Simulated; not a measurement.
**Cs2PtBr6 (Fm-3m): the host for defect calculations**

Aim: the runs on the perfect crystal Cs2PtBr6 (Fm-3m) that a defect calculation needs first.

Main program and level: unnamed code; plane-wave PAW DFT, PBEsol; relaxation of the host's cell and atoms, in the first sound run; inputs show where later runs differ.

## 1. Set-up

The structure is cubic, space group Fm-3m (No. 225). Conventional cell: a = 10.816 Å, b = 10.816 Å, c = 10.816 Å, α = 90.00°, β = 90.00°, γ = 90.00°. Nearest to Cs lie 12 Br at 3.83 Å. Nearest to Pt lie 6 Br at 2.50 Å. Nearest to Br lie 1 Pt at 2.50 Å and 4 Cs at 3.83 Å. Farther neighbours and most contacts between anions are not listed.

## 2. Host cell relaxation

Lattice and positions are set free, within the symmetry that the program keeps.

The input, cell/input.yaml:

```yaml
crystal:
  lattice:
    - [0.0, 5.4077986, 5.4077986]
    - [5.4077986, 0.0, 5.4077986]
    - [5.4077986, 5.4077986, 0.0]
  atoms:
    - { symbol: Cs, position: [0.75, 0.75, 0.75] }
    - { symbol: Cs, position: [0.25, 0.25, 0.25] }
    - { symbol: Pt, position: [0.0, 0.0, 0.0] }
    - { symbol: Br, position: [0.76922886, 0.23077114, 0.76922886] }
    - { symbol: Br, position: [0.23077114, 0.23077114, 0.76922886] }
    - { symbol: Br, position: [0.76922886, 0.76922886, 0.23077114] }
    - { symbol: Br, position: [0.23077114, 0.76922886, 0.23077114] }
    - { symbol: Br, position: [0.23077114, 0.76922886, 0.76922886] }
    - { symbol: Br, position: [0.76922886, 0.23077114, 0.23077114] }
basis:
  ecutwfc: 420
  xc_grid: 2
hamiltonian:
  xc: pbesol
kpoints:
  mp_grid: { grid: [5, 5, 5] }
scf:
  occupations: { method: fixed }
  max_iter: 100
relax:
  f_tol: 0.005
  max_steps: 60
  cell: {}
output:
  forces: true
  stress: true
checkpoint:
  write: "../cell.run"
  compress: false
  write_wavefunctions: false
  write_every: 100000
```

Started as:

```bash
dft run input.yaml --threads 4 --pin off --max-ram 9420MiB --backend cpu --events-out ev --progress --plain --runs-dir out
```

Numbers of over 12 decimals in the logs are rounded to 6 here.

Output:

```text
[... repeated set-up lines and file paths are left out, and long positions are rounded to six places ...]
Engine: dft, aarch64-unknown-linux-gnu
Pseudopotentials: kind: paw
Pseudopotential: Cs, paw, valence charge 9, recommended cutoff 420 eV (normal), Cs.paw
Pseudopotential: Pt, paw, valence charge 18, recommended cutoff 420 eV (normal), Pt.paw
Pseudopotential: Br, paw, valence charge 7, recommended cutoff 420 eV (normal), Br.paw
Functional definition: PBEsol
  exchange = pbesol_x
  correlation = pbesol_c
Crystal: 9 atoms, lattice volume = 316.294 Å³
Basis set: ecut = 420 eV, 6183 PW (Γ), exchange–correlation on 108×108×108 points (8 copies of the dense FFT grid, shifted against one another)
Bands: 48, of which v1, the nominal top of the filled ones, is band 39 counted from 1 (38 counted from 0)
Symmetry: 48 space group operations
Space group: Fm-3m (ITA 225), of the structure as read, at distance tolerance 6.8e-5 Å
k-points: 10 of 125
Non-local potential: Cs, projectors of the file, l = 0: 3, l = 1: 2, l = 2: 2, l = 3: 2
Non-local potential: Pt, projectors of the file, l = 0: 3, l = 1: 2, l = 2: 2, l = 3: 1
Non-local potential: Br, projectors of the file, l = 0: 2, l = 1: 2, l = 2: 2
PAW form: soft (Blöchl's): semilocal exchange-correlation on the pseudo side does not see the compensation charge
PAW frozen core: Cs, regenerated for the run's functional, and the local potential with it (the file was generated under x = pbe(κ = 0.804, μ = 0.219515), c = pbe(β = 0.066725))
PAW frozen core: Pt, regenerated for the run's functional, and the local potential with it (the file was generated under x = pbe(κ = 0.804, μ = 0.219515), c = pbe(β = 0.066725))
PAW frozen core: Br, regenerated for the run's functional, and the local potential with it (the file was generated under x = pbe(κ = 0.804, μ = 0.219515), c = pbe(β = 0.066725))
PAW one-centre angular grid: Cs, 194 points (default); XC on 64 Gauss nodes
PAW one-centre angular grid: Pt, 590 points (default); XC on 64 Gauss nodes
PAW one-centre angular grid: Br, 110 points (default); XC on 64 Gauss nodes
Initial density: superposition of atomic densities (neutral atoms: chi_scale 0, normalization atom), corrected by the library's trained network
Initial wavefunctions: pseudopotential atomic-orbital guess
Functional: x = pbesol(κ = 0.804, μ = 0.123457), c = pbesol(β = 0.046)
SCF iter   1: F=—  HF=-39983.812501 eV  |F-HF|=—  |Δ(HF+E_count)|=         —  Δρ=2.06e-3  dr2=1.88e-2  ethr=1.77e-3  ⟨swp⟩=5.6  Hψ=1844  notcnv=0  defer=67
preconditioner: auto → Resta (q_TF=auto, 2.161 Å⁻¹)  ε∞=3.7  [insulator: Δε(μ)=1.366 eV  Ē_g=10.415 eV  n_scr=58 (ndim 8)  ℏωp=17.0 eV  f_vac=0.041  ε∞_Penn≈3.7]
SCF iter   2: F=—  HF=-39983.811954 eV  |F-HF|=—  |Δ(HF+E_count)|=   5.46e-4  Δρ=1.13e-3  dr2=3.92e-3  ethr=2.41e-5  ⟨swp⟩=2.8  Hψ=883  notcnv=0  defer=70
SCF iter   3: F=—  HF=-39983.812529 eV  |F-HF|=—  |Δ(HF+E_count)|=   5.74e-4  Δρ=6.18e-4  dr2=1.92e-3  ethr=5.02e-6  ⟨swp⟩=2.0  Hψ=852  notcnv=0  defer=60
automatic band count: iteration 3 solves 47 bands in place of 48: the levels show a gap, and the empty bands left out lie too high to hold charge; the band table lists the bands solved (type scf.n_extra_bands for more)
SCF iter   4: F=—  HF=-39983.812485 eV  |F-HF|=—  |Δ(HF+E_count)|=   4.35e-5  Δρ=1.68e-4  dr2=1.34e-4  ethr=2.46e-6  ⟨swp⟩=2.0  Hψ=682  notcnv=0  defer=60
SCF iter   5: F=—  HF=-39983.812546 eV  |F-HF|=—  |Δ(HF+E_count)|=   6.09e-5  Δρ=5.03e-5  dr2=1.23e-5  ethr=1.72e-7  ⟨swp⟩=2.1  Hψ=673  notcnv=0  defer=58
SCF iter   6: F=—  HF=-39983.812460 eV  |F-HF|=—  |Δ(HF+E_count)|=   8.56e-5  Δρ=9.97e-6  dr2=4.92e-7  ethr=1.57e-8  ⟨swp⟩=2.0  Hψ=781  notcnv=0  defer=53
SCF iter   7: F=-39983.812462 eV  HF=-39983.812462 eV  |F-HF|=4.11e-8  |Δ(HF+E_count)|=   1.10e-6  Δρ=2.19e-6  dr2=3.23e-8  ethr=1.28e-10  ⟨swp⟩=5.0  Hψ=1914  notcnv=0
SCF 1 converged in 7 iterations: F = -39983.812462 eV  dr2 = 3.23e-8
  greatest PAW one-centre occupation: 1.000 electrons in one spin orbital (limit 2), on the Pt atom at site 2 (counted from 0), in its partial waves of l = 0
relax step   1: F+E_penalty+E_count = -39983.81246161 eV  Δ(F+E_penalty+E_count) = +0.000e0 eV  max|allowed force component| = 2.121e-1 eV/Å  Δτ_max = 0.0000 Å  P = -1.032 GPa  Ω = 316.294 Å³  (7 SCF iters, dr2 threshold 1.00e-7 eV, accepted)
[... the SCF cycles and remarks between the steps are left out from here to the last step ...]
relax step   2: F+E_penalty+E_count = -39983.83912080 eV  Δ(F+E_penalty+E_count) = -2.666e-2 eV  max|allowed force component| = 1.528e-1 eV/Å  Δτ_max = 0.0111 Å  P = +0.067 GPa  Ω = 308.674 Å³  energy of the carried Pulay correction = +6.379e-4 eV  (6 SCF iters, dr2 threshold 9.00e-7 eV, accepted)
relax step   3: F+E_penalty+E_count = -39983.85462827 eV  Δ(F+E_penalty+E_count) = -1.551e-2 eV  max|allowed force component| = 2.245e-2 eV/Å  Δτ_max = 0.0311 Å  P = -0.009 GPa  Ω = 300.905 Å³  energy of the carried Pulay correction = +1.305e-3 eV  (7 SCF iters, dr2 threshold 9.00e-7 eV, accepted)
relax step   4: F+E_penalty+E_count = -39983.85530587 eV  Δ(F+E_penalty+E_count) = -6.776e-4 eV  max|allowed force component| = 1.802e-3 eV/Å  Δτ_max = 0.0071 Å  P = +0.011 GPa  Ω = 298.889 Å³  energy of the carried Pulay correction = +1.480e-3 eV  (7 SCF iters, dr2 threshold 3.15e-8 eV, accepted)
Initial wavefunctions: pseudopotential atomic-orbital guess (no wavefunctions were taken with the density)
iter 1 solved again at ethr=1.05e-6 eV; its pass at ethr=3.10e-3 eV (dr2=8.22e-4 eV) is discarded
SCF iter   1: F=—  HF=-39983.853774 eV  |F-HF|=—  |Δ(HF+E_count)|=         —  Δρ=5.30e-5  dr2=1.23e-6  ethr=1.05e-6  ⟨swp⟩=3.3  Hψ=2978  notcnv=0  defer=70
eigensolver tolerance schedule: the retry pair's looser diagonalisation over-reported the residual by 669.91 of it (diagonalisation noise at 0.29 of the residual, at the tolerance the schedule requests for it); [...]
SCF iter   2: F=—  HF=-39983.853690 eV  |F-HF|=—  |Δ(HF+E_count)|=   8.48e-5  Δρ=2.59e-5  dr2=3.08e-7  ethr=1.57e-9  ⟨swp⟩=3.0  Hψ=1140  notcnv=0  defer=70
SCF iter   3: F=—  HF=-39983.853690 eV  |F-HF|=—  |Δ(HF+E_count)|=   5.02e-7  Δρ=6.16e-6  dr2=1.86e-7  ethr=3.95e-10  ⟨swp⟩=2.0  Hψ=840  notcnv=0  defer=70
SCF iter   4: F=—  HF=-39983.853690 eV  |F-HF|=—  |Δ(HF+E_count)|=   2.15e-8  Δρ=1.65e-6  dr2=3.86e-9  ethr=2.38e-10  ⟨swp⟩=2.1  Hψ=599  notcnv=0  defer=70
SCF iter   5: F=—  HF=-39983.853690 eV  |F-HF|=—  |Δ(HF+E_count)|=   1.14e-9  Δρ=6.10e-7  dr2=5.65e-10  ethr=4.94e-12  ⟨swp⟩=2.0  Hψ=795  notcnv=0  defer=70
SCF iter   6: F=-39983.853690 eV  HF=-39983.853690 eV  |F-HF|=6.55e-11  |Δ(HF+E_count)|=  5.38e-10  Δρ=5.38e-8  dr2=1.92e-11  ethr=1.00e-12  ⟨swp⟩=5.0  Hψ=1972  notcnv=0
SCF 5 converged in 6 iterations: F = -39983.853690 eV  dr2 = 1.92e-11
relax step   5: F+E_penalty+E_count = -39983.85369017 eV  Δ(F+E_penalty+E_count) = +1.616e-3 eV  max|allowed force component| = 2.031e-3 eV/Å  Δτ_max = 0.0000 Å  P = +0.014 GPa  Ω = 298.889 Å³  stress off target by 1.41e-2 GPa  SCF on the basis re-selected at this cell (its energy is not comparable with the rows above)  (6 SCF iters)
basis re-selected at this cell: Δ(F+E_penalty+E_count) = +1.616e-3 eV, ΔP = +0.003 GPa vs the last step (what re-selecting the basis moved, of the pressure what is left beyond the Pulay correction that the steps carried, after the strain that the cell walked [...]
SCF converged after 6 iterations
Free energy (F): -39983.853690 eV
Harris-Foulkes:  -39983.853690 eV  (|F-HF|=6.55e-11)
Internal energy: -39983.853690 eV  (E = F + TS)
E sigma→0 (E₀):  -39983.853690 eV
Fermi energy:    3.526309 eV
--- Per-component energies (eV) ---
  E_band       = -632.622310
  E_kinetic    = 1721.692848
  E_local      = -5933.265555  (includes V_loc(G=0)·N_el)
  E_nonlocal   = 687.712174
  E_hartree    = 2236.210924
  E_xc         = -2174.302700
  E_vxc        = -1177.154948  (∫ρ·V_xc dr)
  E_paw        = -32500.410074  (= ΣΔE_a)
  E_vpaw       = -404.028865  (= ΣTr[D̂ρ^β])
  E_aug_tail   = 0.000192  (compensation charges beyond the density's cutoff)
  E_ewald      = -4022.620423
  E_core_change = 1.128923  (= ΣΔE_core)
  E_smearing   = -0.000000  (= −TS)
  E_closure    = 0.000000  (closes the sum)
  Σ components = -39983.853690   (vs F -39983.853690, Δ=0.00e0)
--- Forces (eV/Å), atoms counted from 1 ---
  atom   1  Cs    -0.00000000    -0.00000000     0.00000000
  atom   2  Cs     0.00000000     0.00000000    -0.00000000
  atom   3  Pt     0.00000000    -0.00000000     0.00000000
  atom   4  Br    -0.00000000    -0.00203084    -0.00000000
  atom   5  Br     0.00000000     0.00000000     0.00203084
  atom   6  Br    -0.00000000    -0.00000000    -0.00203084
  atom   7  Br     0.00000000     0.00203084     0.00000000
  atom   8  Br    -0.00203084     0.00000000     0.00000000
  atom   9  Br     0.00203084     0.00000000     0.00000000
  max |Σ_I F_I| component: 1.60e-17 eV/Å
--- Stress (GPa, compression-positive) ---
        0.014142      -0.000000      -0.000000
       -0.000000       0.014142      -0.000000
       -0.000000      -0.000000       0.014142
  P = ⅓ Tr σ = 0.0141 GPa (0.141 kbar)
--- Relaxed structure (4 steps of the walk, 4 accepted, 1 SCFs on fresh bases) ---
  F+E_penalty+E_count = -39983.85369017 eV   max|allowed force component| = 2.031e-3 eV/Å   (the final SCF, on the basis selected at the relaxed cell)
  cell:  # Å, volume = 298.8891 Å³
    - [0, 5.306727, 5.306727]
    - [5.306727, 0, 5.306727]
    - [5.306727, 5.306727, 0]
  atoms:
    - { symbol: Cs, position: [0.75, 0.75, 0.75] }
    - { symbol: Cs, position: [0.25, 0.25, 0.25] }
    - { symbol: Pt, position: [0, -2.5840757705469293e-19, 2.049439404226878e-19] }
    - { symbol: Br, position: [0.766719, 0.233281, 0.766719] }
    - { symbol: Br, position: [0.233281, 0.233281, 0.766719] }
    - { symbol: Br, position: [0.766719, 0.766719, 0.233281] }
    - { symbol: Br, position: [0.233281, 0.766719, 0.233281] }
    - { symbol: Br, position: [0.233281, 0.766719, 0.766719] }
    - { symbol: Br, position: [0.766719, 0.233281, 0.233281] }
```

Wall time 14 s (4 threads of Arm Neoverse V1, shared host); peak memory 0.81 GiB.

Relaxation path:

```csv
step,energy less that of the first step (eV),largest force component (eV/Å),pressure (GPa),volume (Å³)
1,0.0000,0.2121,-1.03,316.29
2,-0.0267,0.1528,0.07,308.67
3,-0.0422,0.0225,-0.01,300.90
4,-0.0428,0.0018,0.01,298.89
5*,-0.0412,0.0020,0.01,298.89
```

Relaxation steps marked * repeat the geometry before them on a plane-wave basis chosen anew for their cell, so energy and pressure can jump there.

The run keeps the 48 symmetry operations that it works with, so distortions that break them were not tested.

```csv
"conventional cell, symmetrised",before,after,change
a (Å),10.816,10.613,-1.9 %
b (Å),10.816,10.613,-1.9 %
c (Å),10.816,10.613,-1.9 %
volume (Å³/atom),35.14,33.21,-5.5 %
```

The atoms that moved most (Å, as changes of fractional coordinates times the final cell):

```csv
atom,dx,dy,dz,length
Br6,0.000,0.000,-0.027,0.027
Br5,0.000,0.000,0.027,0.027
Br7,0.000,0.027,0.000,0.027
Br9,0.027,0.000,0.000,0.027
Br8,-0.027,0.000,0.000,0.027
Br4,0.000,-0.027,0.000,0.027
```

Numbers from this step:

```yaml
pressure: 0.01414 GPa
```

The relaxation ends with a largest force component of 0.0020 eV/Å and a pressure of 0.01 GPa.

## 3. Dielectric tensors of the host

The response to a uniform electric field gives the electronic dielectric tensor.

This step: plane-wave PAW DFPT, PBEsol; dielectric tensors, Born charges and zone-centre modes of the host.

The input, eps/input.yaml:

```yaml
crystal:
  lattice:
    - [0.0, 5.3067266156, 5.3067266156]
    - [5.3067266156, 0.0, 5.3067266156]
    - [5.3067266156, 5.3067266156, 0.0]
  atoms:
    - { symbol: Cs, position: [0.75, 0.75, 0.75] }
    - { symbol: Cs, position: [0.25, 0.25, 0.25] }
    - { symbol: Pt, position: [0.0, 0.0, 0.0] }
    - { symbol: Br, position: [0.7667186526, 0.2332813474, 0.7667186526] }
    - { symbol: Br, position: [0.2332813474, 0.2332813474, 0.7667186526] }
    - { symbol: Br, position: [0.7667186526, 0.7667186526, 0.2332813474] }
    - { symbol: Br, position: [0.2332813474, 0.7667186526, 0.2332813474] }
    - { symbol: Br, position: [0.2332813474, 0.7667186526, 0.7667186526] }
    - { symbol: Br, position: [0.7667186526, 0.2332813474, 0.2332813474] }
basis:
  ecutwfc: 420
hamiltonian:
  xc: pbesol
kpoints:
  mp_grid: { grid: [4, 4, 4] }
scf:
  occupations: { method: fixed }
  max_iter: 100
phonons:
  method: dfpt
  dielectric: true
  rigid_motions: translations
```

Output:

```text
[...]
Crystal: 9 atoms, lattice volume = 298.889 Å³
Basis set: ecut = 420 eV, 5817 PW (Γ), exchange–correlation on 108×108×108 points (8 copies of the dense FFT grid, shifted against one another)
Bands: 48, of which v1, the nominal top of the filled ones, is band 39 counted from 1 (38 counted from 0)
Symmetry: 48 space group operations
k-points: 36 of 64 (irreducible under 1 space group operation, time reversal used)
[...]
SCF iter   1: F=—  HF=-39983.854157 eV  |F-HF|=—  |Δ(HF+E_count)|=         —  Δρ=2.17e-3  dr2=1.89e-2  ethr=1.77e-3  ⟨swp⟩=5.7  Hψ=6993  notcnv=0  defer=240
[...]
SCF iter   9: F=-39983.853556 eV  HF=-39983.853556 eV  |F-HF|=2.18e-11  |Δ(HF+E_count)|=   1.62e-9  Δρ=1.30e-7  dr2=7.30e-11  ethr=1.00e-12  ⟨swp⟩=20.9  Hψ=15801  notcnv=0
SCF 1 converged in 9 iterations: F = -39983.853556 eV  dr2 = 7.30e-11
[...]
NSCF: frozen V_eff on 2 k-points
DFPT response loops at Γ: preconditioner auto → Resta (q_TF=auto, 2.181 Å⁻¹)  ε∞=6.9 (no band partly filled); β = 1.00, the filter's whole step (`scf.mixing.beta` (0.50) is not read by the response loops at its default; [...]
── the response to a field inside a basis, on 4×4×4 k-points: an SCF that follows is theirs, and a resumed run solves both again ──
Bands: 40, of which v1, the nominal top of the filled ones, is band 39 counted from 1 (38 counted from 0)
k-points: 10 of 64 (irreducible under 12 space group operations)
[...]
Eigensolver: Dense (10 Hₖ)
SCF iter   1: F=—  HF=-39983.613764 eV  |F-HF|=—  |Δ(HF+E_count)|=         —  Δρ=2.31e-4  dr2=9.09e-5  ethr=1.00e-1
[...]
SCF iter   6: F=-39983.613817 eV  HF=-39983.613817 eV  |F-HF|=4.16e-9  |Δ(HF+E_count)|=   7.80e-8  Δρ=1.13e-6  dr2=7.86e-9  ethr=1.65e-10
SCF 1 converged in 6 iterations: F = -39983.613817 eV  dr2 = 7.86e-9
[...]
SCF converged after 9 iterations
Free energy (F): -39983.853556 eV
[...]
Internal energy: -39983.853556 eV  (E = F + TS)
E sigma→0 (E₀):  -39983.853556 eV
Fermi energy:    3.526347 eV
[...]
--- Band table (eV; the first three rows and the last of 36) ---
[...]
[... further k-points left out ...]
--- Phonons (Γ-DFPT): 4 representative perturbations + reference, on 36 of 64 k-points (Σ response iterations 13) ---
  k mesh reduced under 1 symmetry operation, with k and −k counted as one. Each operation leaves every solved perturbation unchanged. A smaller set is not considered because the run solves the response to a homogeneous field
  ASR residual: 1.903e-4 → 0.000e0 eV/Å²; symmetrization residual: 1.221e-5 eV/Å²
  ASR residual per site (eV/Å²): 6.19e-6 6.19e-6 1.90e-4 6.57e-5 6.57e-5 6.57e-5 6.57e-5 6.57e-5 6.57e-5
  Γ frequencies (cm⁻¹): 0.00 0.00 0.00 41.04 41.04 41.04 45.16 45.16 45.16 52.99 52.99 52.99 86.68 86.68 86.68 98.72 98.72 98.72 114.37 114.37 114.37 185.48 185.48 203.74 231.45 231.45 231.45
  ε∞ (high-frequency dielectric tensor):
        4.042258     0.000000     0.000000
        0.000000     4.042258    -0.000000
        0.000000    -0.000000     4.042258
  ε⁰ (static dielectric tensor: ions relaxed, cell fixed):
        6.507566    -0.000000    -0.000000
       -0.000000     6.507566    -0.000000
       -0.000000    -0.000000     6.507566
  ε⁰ − ε∞ (ionic part):
        2.465308    -0.000000    -0.000000
       -0.000000     2.465308    -0.000000
       -0.000000    -0.000000     2.465308
  softest optical mode at Γ: 41.04 cm⁻¹; the repairs (sum rule, projections) moved no ω² at Γ by more than (1.18 cm⁻¹)²
  Born effective charges Z* (e; rows j = field, columns β = displacement):
    site 0:
         1.34172   -0.00000   -0.00000
         0.00000    1.34172   -0.00000
         0.00000    0.00000    1.34172
    site 1:
         1.34172   -0.00000   -0.00000
        -0.00000    1.34172    0.00000
        -0.00000    0.00000    1.34172
    site 2:
         0.94459   -0.00000   -0.00000
         0.00000    0.94459    0.00000
        -0.00000    0.00000    0.94459
    site 3:
        -0.22389    0.00000    0.00000
         0.00000   -1.36624    0.00000
         0.00000    0.00000   -0.22389
    site 4:
        -0.22389    0.00000   -0.00000
        -0.00000   -0.22389    0.00000
        -0.00000   -0.00000   -1.36624
    site 5:
        -0.22389    0.00000   -0.00000
        -0.00000   -0.22389   -0.00000
         0.00000   -0.00000   -1.36624
    site 6:
        -0.22389   -0.00000   -0.00000
         0.00000   -1.36624   -0.00000
         0.00000    0.00000   -0.22389
    site 7:
        -1.36624   -0.00000    0.00000
         0.00000   -0.22389    0.00000
        -0.00000    0.00000   -0.22389
    site 8:
        -1.36624   -0.00000    0.00000
         0.00000   -0.22389    0.00000
         0.00000   -0.00000   -0.22389
  Z* charge neutrality: 4.648e-3 e pre-enforcement
  solved inside a basis spanned on kpoints, on 4×4×4 k-points, its susceptibility summed on 8×8×8: ε∞ is read to err by 2.2e-2, Z* by 2.1e-2 e (field_mesh: kpoints solves on kpoints); Z* is corrected for what the basis lacks
  optical modes at Γ without the LO–TO term, one row a degenerate level:
      ω (cm⁻¹)  modes    IR ((D/Å)²/amu)
         41.04      3             0.0000
         45.16      3             0.0000
         52.99      3             2.7574
         86.68      3             0.0000
[...]
optical modes at Γ + LO–TO along q̂ = [1.0000, 0.0000, 0.0000]:
      ω (cm⁻¹)  modes    IR ((D/Å)²/amu)
[...]
optical modes at Γ + LO–TO along q̂ = [0.0000, 1.0000, 0.0000]:
      ω (cm⁻¹)  modes    IR ((D/Å)²/amu)
[...]
optical modes at Γ + LO–TO along q̂ = [0.0000, 0.0000, 1.0000]:
      ω (cm⁻¹)  modes    IR ((D/Å)²/amu)
         41.04      3             0.0000
         45.16      3             0.0000
         52.99      2             1.8383
         66.14      1             0.8564
         86.68      3             0.0000
         98.72      3             0.0000
        114.37      2             0.0158
        114.43      1             0.0101
        185.48      2             0.0000
        203.74      1             0.0000
        231.45      2             1.8785
        235.12      1             0.9998
```

Elapsed: 3.2 min, on 4 threads; peak memory 2.7 GiB.

Electronic dielectric tensor:

```
4.04 0.00 0.00
0.00 4.04 0.00
0.00 0.00 4.04
```

Static dielectric tensor:

```
6.51 0.00 0.00
0.00 6.51 0.00
0.00 0.00 6.51
```

The electronic dielectric tensor is isotropic, 4.04. The static dielectric tensor is isotropic, 6.51.

[end of part 1 of 3]

[Logs are printed without paths, hosts, clocks, repeated set-up lines and the standing remarks that a program may print on its own settings, such as how far it seeks lower states.]

[Hosts, paths, dates, database ids (printed as entryN), source tags and the programs' standing remarks are cut or masked in the printed files.]

[Runs of the host that timed out are not shown.]

[For some hosts the program warned that the k-mesh of the response run may be too coarse for force constants and the static dielectric constant; such warnings are not always shown.]
